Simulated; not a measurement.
# The substitutional impurity C_B in BP (F-43m) at charge 0, part 2 of 2

How does the lattice of BP (F-43m) respond to C_B at charge 0, and which states lie at the filling edge? The model is a cell of 54 host atoms with 1 B taken out and 1 C put in.

Plane-wave PAW DFT, r2SCAN; relaxation and single points of a defect supercell.

So far: Starting point; Relaxing the atoms, r2SCAN.

**3. Single point**

Level of this step: plane-wave PAW DFT, r2SCAN; single point of a neutral defect supercell on the structure relaxed with r2SCAN; PAW set soft_1.

This run also reports how far each state near the gap is spread, and the spin density at the nuclei.

File q0_M1.point/input.yaml:

```yaml
crystal:
  checkpoint: "../q0_M1.relax.run"
  host: checkpoint
basis:
  ecutwfc: 500
  xc_grid: 2
hamiltonian:
  xc: r2scan
  pseudopotentials: { kind: paw, paw: { folder: soft_1 } }
kpoints:
  mp_grid: { grid: [2, 2, 2], shift: [0.5, 0.5, 0.5] }
magnetization:
  spin_polarized: true
  initial_magnetization: 1
  spin_locking: { lock_magnetization: hard }
scf:
  occupations: { method: fixed }
  max_iter: 60
output:
  forces: true
  eigenvalues: true
  charged_corrections:
    epsilon: 9.31
    static_epsilon: 9.42
    defect_position: [0.666667, 0.333333, 0.666667]
  eigenstates: { localisation: true }
  populations: true
  efg: {}
checkpoint:
  read: "../q0_M1.relax.run"
  write: "../q0_M1.point.run"
  compress: false
  write_wavefunctions: false
  write_every: 100000
```

Started as:

```bash
$ dft run input.yaml --threads 4 --pin off --max-ram 7536MiB --backend cpu --events-out ev --progress --plain --runs-dir out
```

Numbers of over 12 decimals in the logs are rounded to 6 here.

The log of the run:

```text
[...]
crystal.checkpoint: the structure is that of <dir>, a `relax` run, at its step 5: its result, under r2scan at a charge of 0 e; 54 atoms read, 0 with a starting moment; crystal.structure_sha256 for this input is
[...]
Crystal: 54 atoms, lattice volume = 630.129 Å³
Basis set: ecut = 500 eV, 16049 PW (Γ), exchange–correlation on 144×144×144 points (8 copies of the dense FFT grid, shifted against one another)
Bands: 163, of which v1, the nominal top of the filled ones, is band 109 counted from 1 (108 counted from 0)
Symmetry: 1 space group operations
[...]
k-points: 4 of 8 (time reversal used)
[...]
Stability of the state it starts from, as read at its close in the collinear treatment: not read, because the mixer in use, unlike msr1, does not test its closes by its own steps (another_mixer); its run was given moments
Starting moments: Σ|m| = 1 μB on 54 of 54 sites; this step starts from the density that it was given
[...]
SCF iter   1: F=—  HF=-24842.752274 eV  |F-HF|=—  |Δ(HF+E_count)|=         —  Δρ=2.73e-7 (↑2.73e-7 ↓2.73e-7)  dr2=1.59e-9  dr2_τ=9.82e-12  dr2_m=1.07e-11  M=1.000 μB ∫|m|=1.039 μB  β_m=1.20  ethr=2.33e-12  ⟨swp⟩=3.5  Hψ=3070  notcnv=0
[...]
SCF iter   2: F=-24842.752274 eV  HF=-24842.752274 eV  |F-HF|=2.80e-10  |Δ(HF+E_count)|=  9.82e-11  Δρ=2.06e-7 (↑2.04e-7 ↓2.06e-7)  dr2=9.27e-10  dr2_τ=5.71e-12  dr2_m=9.17e-13  M=1.000 μB ∫|m|=1.039 μB  ethr=1.00e-12  ⟨swp⟩=2.0  Hψ=2096  notcnv=0
SCF 1 converged in 2 iterations: F = -24842.752274 eV  dr2 = 9.27e-10
[...]
this state was not tested for a lower state beside it, because the mixer in use, unlike msr1, does not test its closes by its own steps (another_mixer; see scf.mixing.algorithm and scf.lower_state_search)
SCF converged after 2 iterations
Magnetization: 1.0000 μB (109.0000 up, 108.0000 down)
Absolute magnetization: 1.0420 μB (∫|ρ↑−ρ↓|, with the PAW one-centre terms)
[...]
Per-site moments (μB) at R_I (Å): [(0.00316166, 0.809889), (0.00627734, 0.809037), (0.00332674, 0.809720), [... 51 left out ...]
Free energy (F): -24842.752274 eV
[...]
Internal energy: -24842.752274 eV  (E = F + TS)
E sigma→0 (E₀):  -24842.752274 eV
Fermi energy:    10.710083 (↑ 10.752505, ↓ 8.951479) eV
[...]
--- Forces (eV/Å), atoms counted from 1 ---
  atom   1  B     -0.00130161     0.00012168    -0.00055129
  atom   2  P      0.00045801    -0.00156642    -0.00030632
  [... 2 atoms left out ...]
  atom   5  B     -0.00112670     0.00118841     0.00055638
  [... 3 atoms left out ...]
  atom   9  B     -0.00046318     0.00167368     0.00165749
  [... 12 atoms left out ...]
  atom  22  P      0.00716189     0.00723413     0.00749987
  [... 1 atom left out ...]
  atom  24  P      0.00506448     0.00619407    -0.00465777
  [... 3 atoms left out ...]
  atom  28  P      0.00433321    -0.00182070     0.00390926
  [... 11 atoms left out ...]
  atom  40  P      0.00345047    -0.00304633    -0.00187795
  atom  41  B      0.00003806    -0.00184210     0.00013486
  [... 3 atoms left out ...]
  atom  45  B     -0.00029305    -0.00038974    -0.00162166
  [... 1 atom left out ...]
  atom  47  C     -0.01651784    -0.00492615    -0.00207043
  [... 3 atoms left out ...]
  atom  51  B      0.00179315    -0.00009291     0.00003146
  [... 3 atoms left out ...]
  max |Σ_I F_I| component: 3.13e-3 eV/Å
--- PAW observables at the nuclei: V_zz in 10²¹ V/m², potentials from the cell's mean, atoms counted from 1 ---
  [... 8 lines on atoms farther from the defect left out ...]
  atom   5  B  V_zz =    +0.180891   η = 0.5017   by run symmetry: allowed
            electrostatic potential = -325.771131 V   contact ρ = 485.091398 e/Å³   contact ρ_s (e/Å³): all electrons +0.089919, valence +0.082265
  [... 6 lines on atoms farther from the defect left out ...]
  atom   9  B  V_zz =    +0.181269   η = 0.5006   by run symmetry: allowed
[...]
atom  22  P  V_zz =    +7.771058   η = 0.0003   by run symmetry: allowed
[...]
atom  24  P  V_zz =    +7.560822   η = 0.0599   by run symmetry: allowed
[...]
atom  28  P  V_zz =    +7.565253   η = 0.0601   by run symmetry: allowed
[...]
atom  40  P  V_zz =    +7.580282   η = 0.0597   by run symmetry: allowed
[...]
atom  41  B  V_zz =    +0.217029   η = 0.7809   by run symmetry: allowed
[...]
atom  45  B  V_zz =    +0.217043   η = 0.7810   by run symmetry: allowed
[...]
atom  47  C  V_zz =    +0.046011   η = 0.1000   by run symmetry: allowed
[...]
atom  51  B  V_zz =    +0.181640   η = 0.5012   by run symmetry: allowed
[...]
--- Band table (eV; the first three rows and the last of 8) ---
[...]
[... further k-points left out ...]
--- Löwdin populations: 54 sites ---
  site symbol       q [e]    m [muB]
     0      B      3.6407     0.0101
     1      P      4.3064     0.0175
  [... 2 atoms left out ...]
     4      B      3.6418     0.0127
  [... 3 atoms left out ...]
     8      B      3.6417     0.0127
  [... 12 atoms left out ...]
    21      P      4.2140     0.0367
  [... 1 atom left out ...]
    23      P      4.2185     0.0573
  [... 3 atoms left out ...]
    27      P      4.2186     0.0574
  [... 11 atoms left out ...]
    39      P      4.2188     0.0576
    40      B      3.6389     0.0102
  [... 3 atoms left out ...]
    44      B      3.6388     0.0102
  [... 1 atom left out ...]
    46      C      4.6439     0.0916
  [... 3 atoms left out ...]
    50      B      3.6417     0.0127
  [... 3 atoms left out ...]
  spilling = 0.008904 (of n_electrons = 217.000000)
```

Run time: 50 s. Hardware: 4 threads of Intel Xeon Platinum 8259CL at 2.50GHz (Skylake/Cascade Lake), shared host; peak memory 3 GiB.

From eigenstates.tsv, first k-point; energies on the run's zero. The participation number counts the atoms that a state is spread over, of 54; bands count from 0.

```
spin  band  energy (eV)  occupation  participation  largest share on  share
down   102        7.684        1.00           46.5                B5   0.03
down   103        8.010        1.00           51.5               B21   0.02
down   104        8.011        1.00           51.5               B21   0.02
down   105        8.204        1.00           51.3               B21   0.03
down   106        8.951        1.00           51.8               B31   0.02
down   107        8.951        1.00           51.8                B3   0.02
down   108       10.668        0.00           28.8               C47   0.09
down   109       11.027        0.00           52.6               P40   0.03
down   110       11.027        0.00           52.7               P24   0.03
down   111       11.199        0.00           47.0               C47   0.05
down   112       11.393        0.00           49.7               P40   0.04
  up   103        7.997        1.00           51.5               B21   0.02
  up   104        7.998        1.00           51.5               P30   0.02
  up   105        8.181        1.00           51.1               B21   0.03
  up   106        8.938        1.00           51.8               B31   0.02
  up   107        8.938        1.00           51.8               B15   0.02
  up   108       10.495        1.00           25.4               C47   0.10
  up   109       10.976        0.00           51.9               P40   0.03
  up   110       10.977        0.00           51.9               P24   0.03
  up   111       11.139        0.00           46.7               C47   0.05
  up   112       11.342        0.00           48.3               P40   0.04
  up   113       11.343        0.00           48.4               P24   0.04
```

Valence electrons by atom (Löwdin), nearest atoms first, with the excess over far atoms of the same element, which can also hold differences between inequivalent host sites (the log counts sites from 0):

```
atom  distance from the centre (Å)  electrons  excess
 C47                          0.01      4.644       -
 P22                          1.94      4.214  -0.088
 P40                          1.94      4.219  -0.083
 P28                          1.95      4.219  -0.084
 P24                          1.95      4.218  -0.084
 B45                          3.19      3.639  -0.002
  B9                          3.19      3.642   0.001
 B51                          3.19      3.642   0.001
```

The largest moments in the atoms' spheres: C47 0.05, P40 0.02, P28 0.02, P24 0.02, P22 0.01, P16 0.01 μB.

Contact couplings A = (2/3) μ0 ge μB gN μN ρs / (2S h), for each element's most abundant magnetic isotope:

```
atom  isotope  distance from the centre (Å)  contact spin density (e/Å³)  A (MHz)
 C47      13C                          0.01                         1.84    306.0
 P48      31P                          5.89                        0.297     79.7
 P40      31P                          1.94                        0.288     77.3
 P28      31P                          1.95                        0.286     76.9
 P24      31P                          1.95                        0.286     76.7
 P16      31P                          4.94                        0.264     70.9
  P2      31P                          4.94                        0.264     70.8
 P32      31P                          4.94                        0.263     70.6
 P54      31P                          3.76                        0.137     36.7
 P44      31P                          3.76                        0.137     36.7
```

From the caveats of place-levels on the r2SCAN run of this state at a 2×2×2 shifted mesh, each cut to its opening words:

- charge 0 (1 μB): its alignment with the host at atomic sites is doubtful: the mean over the far sites moves by -0.1112 eV from their farther parts to their nearer, more than [...]
- charge 0 (1 μB): flagged: stability check not made

**4. Results**

| Quantity | Value |
| --- | --- |
| charge | 0 |
| total moment | 1.00 μB, locked in the input |
| energy gained in the first finished relaxation of this state as set up | 1.25 eV, from the randomly displaced start |
| largest displacement from the ideal sites | 0.02 Å |
| neighbours of C47 | P 1.94, P 1.95, P 1.95, P 1.95, B 3.19, B 3.19, B 3.19, B 3.19, B 3.19, B 3.19, B 3.20, B 3.20, B 3.20, B 3.20 Å |
| move of C47 off its site | 0.00 Å |
| states at the filling edge | highest filled above lowest empty |

In words: At charge 0 the cell relaxes by 1.25 eV from its start (a figure that depends in part on that start) in its first finished relaxation; after the last one (r2SCAN) atoms stand up to 0.02 Å from the ideal sites. place-levels (r2SCAN) holds charge 0 at 1 μB, and puts (+1/0) at 1.25 eV and (0/−1) at 1.45 eV (with band filling) above the valence top, with a gap of 1.41 eV. The energy fell by 1.246 eV from the randomly displaced start; against the sites as typed, P22 ends farthest off, by 0.02 Å, once the mean shift is taken out. Under r2SCAN at a 2×2×2 shifted mesh, the highest filled level lies above the lowest empty one, over k-points or spin channels, which fixed occupations don't describe. Limits: r2SCAN makes the gap too small and tends to spread out bound carriers.

[Logs are printed without paths, hosts, clocks, repeated set-up lines and the standing remarks that a program may print on its own settings, such as how far it seeks lower states.]

[Hosts, paths, dates, database ids (printed as entryN), source tags and the programs' standing remarks are cut or masked in the printed files.]

[A defect's name tells the site on which it was built; relaxed atoms can leave that site.]

[For some hosts the program warned that the k-mesh of the response run may be too coarse for force constants and the static dielectric constant; such warnings are not shown here.]
